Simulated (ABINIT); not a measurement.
## Beyond one shot: Ca2Ge (Fm-3m)

How far does self-consistency move the gap of Ca2Ge (Fm-3m)?

Program: ABINIT 10.8.3. Level of theory: LDA and many-body steps on it, plane waves. Results are calculated unless marked as measured.

Most raw output is cut from this account.

## (1) The structure

Symmetry: Fm-3m, No. 225, cubic system. Conventional cell: a = 7.187 Å, b = 7.187 Å, c = 7.187 Å, α = 90.00°, β = 90.00°, γ = 90.00°. Ca has 4 Ge at 3.11 Å nearest. Nearest to Ge lie 8 Ca at 3.11 Å. Farther neighbours are not listed.

The cell and positions are those that the Materials Project relaxed with its own functionals (PBE, PBE+U or r2SCAN), kept fixed.

## (2) Empty states on the mesh, 2×2×2 mesh, 59 bands

This step: ABINIT 10.8.3; DFT, LDA, plane waves, norm-conserving pseudopotentials.

The sums over transitions need many empty states on a uniform mesh; this step solves for them.

File run.abi:

```
acell 3*1.0 Angstrom
rprim 
  -0.000000000000 3.593705330000 3.593705330000
  3.593705330000 -0.000000000000 3.593705330000
  3.593705330000 3.593705330000 -0.000000000000
ntypat 2
znucl 20 32
natom 3
typat 1 1 2
xred 
  0.750000000000 0.750000000000 0.750000000000
  0.250000000000 0.250000000000 0.250000000000
  0.000000000000 0.000000000000 0.000000000000
pp_dirpath "pseudos"
pseudos "Ca.upf, Ge.upf"
ecut 35
ngkpt 2 2 2
nshiftk 1
shiftk 0 0 0
kptopt 1
chksymbreak 0
iscf -2
irdden 1
istwfk *1
nband 59
nbdbuf 4
tolwfr 1e-09
nstep 60
prtvol 0
indata_prefix "in"
outdata_prefix "out"
tmpdata_prefix "tmp"
```

Started as:

```bash
> OMP_NUM_THREADS=1 mpirun -n 4 abinit run.abi > log
```

The job ended after 27 s (4 MPI ranks of Arm Neoverse N1, shared host; peak memory 0.3 GiB; 1.8 min of CPU time).

This step gave:

```yaml
gap: 0.5483 eV
k_of_the_valence_top: 0.5, 0.5, 0
k_of_the_conduction_bottom: 0.5, 0.5, 0
least_direct_gap: 0.5483 eV
k_points_computed: 3
lowest_point_of_the_top_converged_band_above_the_valence_top: 23.17 eV
```

On this mesh the gap is 0.548 eV.

The density comes from a self-consistent run that is not shown.

## (3) Screening, 2×2×2 mesh, 55 bands, screening to 87.1 eV

The RPA dielectric matrix is built and inverted for each q.

This step: RPA screening on LDA, plane waves, norm-conserving pseudopotentials.

Edit run.abi of step 2 so:

```diff
@@ -21,10 +21,11 @@
 chksymbreak 0
-iscf -2
-irdden 1
 istwfk *1
-nband 59
-nbdbuf 4
-tolwfr 1e-09
-nstep 60
-prtvol 0
+occopt 1
+irdwfk 1
+optdriver 3
+nband 55
+ecuteps 3.2
+inclvkb 2
+awtr 1
+symchi 1
 indata_prefix "in"
```

The job ended after 8.5 s (4 MPI ranks; peak memory 0.67 GiB).

This step gave:

* ε∞ with local fields, on this mesh, along the program's q direction: 63.64
* the same without local fields: 84.38
* plasma frequency: 22.47 eV
* plane waves in the screening matrix: 169

Local fields lower ε∞ by 25 %. On a Γ-centred mesh this coarse the value itself is usually too large, while a short band sum pulls it down.

## (4) G0W0

The self-energy is evaluated for the states that the input lists, and the levels follow from it, in one-shot runs by the linearised quasiparticle equation.

This step: G0W0 on LDA, plane waves, norm-conserving pseudopotentials.

Edit run.abi of step 3 so:

```diff
@@ -24,8 +24,17 @@
 irdwfk 1
-optdriver 3
+optdriver 4
 nband 55
+gwcalctyp 0
+ecutsigx 35
+symsigma 1
+nkptgw 2
+kptgw 
+  0.5000000000 0.5000000000 0.0000000000
+  0.0000000000 0.0000000000 0.0000000000
+bdgw 
+  16 19
+  15 20
 ecuteps 3.2
-inclvkb 2
-awtr 1
-symchi 1
+irdscr 1
+ppmodel 1
 indata_prefix "in"
```

The job ended after 6.5 s (4 MPI ranks; peak memory 0.75 GiB; 26 s of CPU time).

Numbers from this step:

- G0W0 gap on the points computed: 1.139 eV
- starting gap on the mesh: 0.5483 eV
- k of the valence top: 0.5, 0.5, 0
- k of the conduction bottom: 0.5, 0.5, 0
- Z at the valence top: 0.773
- Z at the conduction bottom: 0.785
- least direct G0W0 gap on the computed points: 1.139 eV

The gap on the mesh goes from 0.55 eV to 1.14 eV, a correction of +0.59 eV.

## (5) QSGW, cycle 1

This step: QSGW on LDA, plane waves, norm-conserving pseudopotentials.

Edit run.abi of step 4 so:

```diff
@@ -26,12 +26,14 @@
 nband 55
-gwcalctyp 0
+gwcalctyp 28
 ecutsigx 35
-symsigma 1
-nkptgw 2
+symsigma 0
+nkptgw 3
 kptgw 
+  0.0000000000 0.0000000000 0.0000000000
+  0.5000000000 0.0000000000 0.0000000000
   0.5000000000 0.5000000000 0.0000000000
-  0.0000000000 0.0000000000 0.0000000000
 bdgw 
-  16 19
-  15 20
+  14 26
+  14 26
+  14 26
 ecuteps 3.2
```

It took 19 s on 4 MPI ranks; peak memory 1.2 GiB; 74 s of CPU time.

Numbers from this step:

```yaml
quasiparticle_gap_on_the_points_computed: 1.104 eV
gap_of_the_density_functional_on_the_mesh: 0.5483 eV
k_of_the_valence_top: 0.5, 0, 0
k_of_the_conduction_bottom: 0.5, 0.5, 0
z_at_the_valence_top: 1
z_at_the_conduction_bottom: 1
least_direct_quasiparticle_gap_on_the_computed_points: 1.334 eV
```

Against G0W0 in ABINIT (2×2×2 mesh, 55 bands, screening to 87.1 eV, Godby-Needs plasmon pole), the gap moves by −0.035 eV.

## (6) Screening, 2×2×2 mesh, 55 bands, screening to 87.1 eV

This step: RPA screening on LDA, plane waves, norm-conserving pseudopotentials.

Edit run.abi of step 5 so:

```diff
@@ -24,19 +24,13 @@
 irdwfk 1
-optdriver 4
+optdriver 3
 nband 55
+ecuteps 3.2
+inclvkb 2
+awtr 1
+symchi 1
 gwcalctyp 28
-ecutsigx 35
-symsigma 0
-nkptgw 3
-kptgw 
-  0.0000000000 0.0000000000 0.0000000000
-  0.5000000000 0.0000000000 0.0000000000
-  0.5000000000 0.5000000000 0.0000000000
-bdgw 
-  14 26
-  14 26
-  14 26
-ecuteps 3.2
-irdscr 1
-ppmodel 1
+mbpt_sciss 0.668 eV
+nqptdm 1
+qptdm 
+  0 0 0
 indata_prefix "in"
```

Run time: 6.9 s. Hardware: 4 MPI ranks; peak memory 0.67 GiB; 27 s of CPU time.

This step gave:

* ε∞ with local fields, on this mesh, along the program's q direction: 38.58
* the same without local fields: 46.89
* plasma frequency: 22.47 eV
* plane waves in the screening matrix: 169

This screening uses the functional's bands under a rigid shift, the mean opening of the cycle before.

## (7) Screening, 2×2×2 mesh, 55 bands, screening to 87.1 eV

This step: RPA screening on LDA from quasiparticle energies and orbitals, plane waves, norm-conserving pseudopotentials.

Edit run.abi of step 6 so:

```diff
@@ -30,7 +30,8 @@
 symchi 1
+irdqps 1
 gwcalctyp 28
-mbpt_sciss 0.668 eV
-nqptdm 1
+nqptdm 2
 qptdm 
-  0 0 0
+  0.5000000000 0.0000000000 0.0000000000
+  0.5000000000 0.5000000000 0.0000000000
 indata_prefix "in"
```

File mrgscr.stdin:

```
2
merged
q0_SCR
out_SCR
1
```

Started as:

```bash
> OMP_NUM_THREADS=1 mpirun -n 4 abinit run.abi > log; mrgscr < mrgscr.stdin
```

Elapsed: 5.5 s, on 4 MPI ranks; peak memory 0.19 GiB; 22 s of CPU time.

Numbers from this step:

```
plasma frequency                    : 22.47 eV
plane waves in the screening matrix : 169
```

This screening reads the quasiparticle levels of the cycle before.

## (8) QSGW, cycle 2

The corrected levels of the last cycle go back in.

This step: QSGW on LDA, plane waves, norm-conserving pseudopotentials.

Edit run.abi of step 7 so:

```diff
@@ -24,14 +24,20 @@
 irdwfk 1
-optdriver 3
+optdriver 4
 nband 55
-ecuteps 3.2
-inclvkb 2
-awtr 1
-symchi 1
-irdqps 1
 gwcalctyp 28
-nqptdm 2
-qptdm 
+ecutsigx 35
+symsigma 0
+nkptgw 3
+kptgw 
+  0.0000000000 0.0000000000 0.0000000000
   0.5000000000 0.0000000000 0.0000000000
   0.5000000000 0.5000000000 0.0000000000
+bdgw 
+  14 26
+  14 26
+  14 26
+ecuteps 3.2
+irdscr 1
+ppmodel 1
+irdqps 1
 indata_prefix "in"
```

Started as:

```bash
> OMP_NUM_THREADS=1 mpirun -n 4 abinit run.abi > log
```

Wall time 19 s (4 MPI ranks); peak memory 1.3 GiB.

This step gave:

```
quasiparticle gap on the points computed              : 1.186 eV
gap of the density functional on the mesh             : 0.5483 eV
k of the valence top                                  : 0.5, 0, 0
k of the conduction bottom                            : 0.5, 0.5, 0
least direct quasiparticle gap on the computed points : 1.404 eV
```

Against the cycle before, the gap moves by +0.082 eV.

## (9) Screening, 2×2×2 mesh, 55 bands, screening to 87.1 eV

This step: RPA screening on LDA, plane waves, norm-conserving pseudopotentials.

Edit run.abi of step 8 so:

```diff
@@ -24,20 +24,13 @@
 irdwfk 1
-optdriver 4
+optdriver 3
 nband 55
+ecuteps 3.2
+inclvkb 2
+awtr 1
+symchi 1
 gwcalctyp 28
-ecutsigx 35
-symsigma 0
-nkptgw 3
-kptgw 
-  0.0000000000 0.0000000000 0.0000000000
-  0.5000000000 0.0000000000 0.0000000000
-  0.5000000000 0.5000000000 0.0000000000
-bdgw 
-  14 26
-  14 26
-  14 26
-ecuteps 3.2
-irdscr 1
-ppmodel 1
-irdqps 1
+mbpt_sciss 0.715 eV
+nqptdm 1
+qptdm 
+  0 0 0
 indata_prefix "in"
```

Run time: 7 s. Hardware: 4 MPI ranks; peak memory 0.67 GiB; 28 s of CPU time.

Numbers from this step:

- ε∞ with local fields, on this mesh, along the program's q direction: 37.64
- the same without local fields: 45.61
- plasma frequency: 22.47 eV
- plane waves in the screening matrix: 169

This screening uses the functional's bands under a rigid shift, the mean opening of the cycle before.

## (10) Screening, 2×2×2 mesh, 55 bands, screening to 87.1 eV

This step: RPA screening on LDA from quasiparticle energies and orbitals, plane waves, norm-conserving pseudopotentials.

Edit run.abi of step 9 so:

```diff
@@ -30,7 +30,8 @@
 symchi 1
+irdqps 1
 gwcalctyp 28
-mbpt_sciss 0.715 eV
-nqptdm 1
+nqptdm 2
 qptdm 
-  0 0 0
+  0.5000000000 0.0000000000 0.0000000000
+  0.5000000000 0.5000000000 0.0000000000
 indata_prefix "in"
```

mrgscr.stdin is that of step 7.

Started as:

```bash
> OMP_NUM_THREADS=1 mpirun -n 4 abinit run.abi > log; mrgscr < mrgscr.stdin
```

Elapsed: 5.6 s, on 4 MPI ranks; peak memory 0.19 GiB.

This step gave:

- plasma frequency: 22.47 eV
- plane waves in the screening matrix: 169

This screening reads the quasiparticle levels of the cycle before.

## (11) QSGW, cycle 3

This step: QSGW on LDA, plane waves, norm-conserving pseudopotentials.

Edit run.abi of step 10 so:

```diff
@@ -24,14 +24,20 @@
 irdwfk 1
-optdriver 3
+optdriver 4
 nband 55
-ecuteps 3.2
-inclvkb 2
-awtr 1
-symchi 1
-irdqps 1
 gwcalctyp 28
-nqptdm 2
-qptdm 
+ecutsigx 35
+symsigma 0
+nkptgw 3
+kptgw 
+  0.0000000000 0.0000000000 0.0000000000
   0.5000000000 0.0000000000 0.0000000000
   0.5000000000 0.5000000000 0.0000000000
+bdgw 
+  14 26
+  14 26
+  14 26
+ecuteps 3.2
+irdscr 1
+ppmodel 1
+irdqps 1
 indata_prefix "in"
```

Started as:

```bash
> OMP_NUM_THREADS=1 mpirun -n 4 abinit run.abi > log
```

Run time: 19 s. Hardware: 4 MPI ranks; peak memory 1.3 GiB; 76 s of CPU time.

Numbers from this step:

| Quantity | Value |
| --- | --- |
| quasiparticle gap on the points computed | 1.177 eV |
| gap of the density functional on the mesh | 0.5483 eV |
| k of the valence top | 0.5, 0, 0 |
| k of the conduction bottom | 0.5, 0.5, 0 |
| least direct quasiparticle gap on the computed points | 1.395 eV |

Against the cycle before, the gap moves by −0.009 eV.

## (12) The runs together

Times are wall times on 4 MPI ranks of Arm Neoverse N1, shared host, good to a factor of about two. A run's time includes the screening step that it read.

```csv
run,mesh,bands,screening cutoff (eV),DFT gap (eV),gap on the mesh (eV),direct (eV),ε∞ used,time
G0W0,2×2×2,55,87.1,0.548,1.139,1.139,63.64,15 s
"QSGW, cycle 1",2×2×2,55,87.1,0.548,1.104,1.334,63.64,27 s
"QSGW, cycle 2",2×2×2,55,87.1,0.548,1.186,1.404,38.58,31 s
"QSGW, cycle 3",2×2×2,55,87.1,0.548,1.177,1.395,37.64,32 s
```

## (13) Outcome

* G0W0: 1.139 eV
* QSGW, cycle 1: 1.104 eV
* QSGW, cycle 2: 1.186 eV
* QSGW, cycle 3: 1.177 eV
* known limits: not at the basis limit; exchange with frozen shells missing; mesh may overstate the screening; no spin-orbit coupling; coarse k mesh

Only the bands that the input lists are updated; the others, empty or deep, keep the functional's energies or take a rigid shift. QSGW ends at 1.18 eV, +0.04 eV from G0W0, after 3 cycles that took 82 s beside the first screening; the last moved the gap by 0.009 eV. Bands and cutoff are finite, so the gap is not at the basis limit. The miss can reach some tenths of an eV and take either sign; the mesh is an error of its own. In the G0W0 runs levels were corrected at 2 k points alone, so a gap called «on the mesh» is the least over those, and an edge elsewhere would be missed. The 2×2×2 mesh is coarse for this cell, which bears on the long-range parts of exchange and screening. The norm-conserving file of at least one element keeps a d shell over frozen s and p shells of the same row. Exchange with those shells is missing from the self-energy, an error of 0.3 to 0.9 eV in cases checked, whose sign depends on which edge lies on those atoms. The RPA ε∞ on this mesh reaches over 25; with a narrow direct gap a coarse mesh can overstate it, and the correction is then too small. In the updated screening the q = 0 part is built from Kohn-Sham bands under a rigid shift, the other q from the quasiparticle levels. The many-body steps are scalar-relativistic: spin-orbit coupling is not in them.

[Paths, hosts, dates, memory and timing lines, banners, echoed tables and standing remarks are left out of the program output.]

[Logs are printed without paths, hosts, clocks, repeated set-up lines and the standing remarks that a program may print on its own settings, such as how far it seeks lower states.]

[Runs of the session that timed out or met a known fault of the program may be left out.]

[Hosts, paths, dates, database ids (printed as entryN), source tags and the programs' standing remarks are cut or masked in the printed files.]

[G0W0 gaps are taken among the corrected bands and points alone; a level outside them can change the order at an edge.]

[Where the unnamed code stands beside ABINIT at settings called matched, ABINIT's density can come from a denser mesh and the files from another edition; pairs whose starting gaps differed by over 0.03 eV were left out, so agreement reads better than it is.]
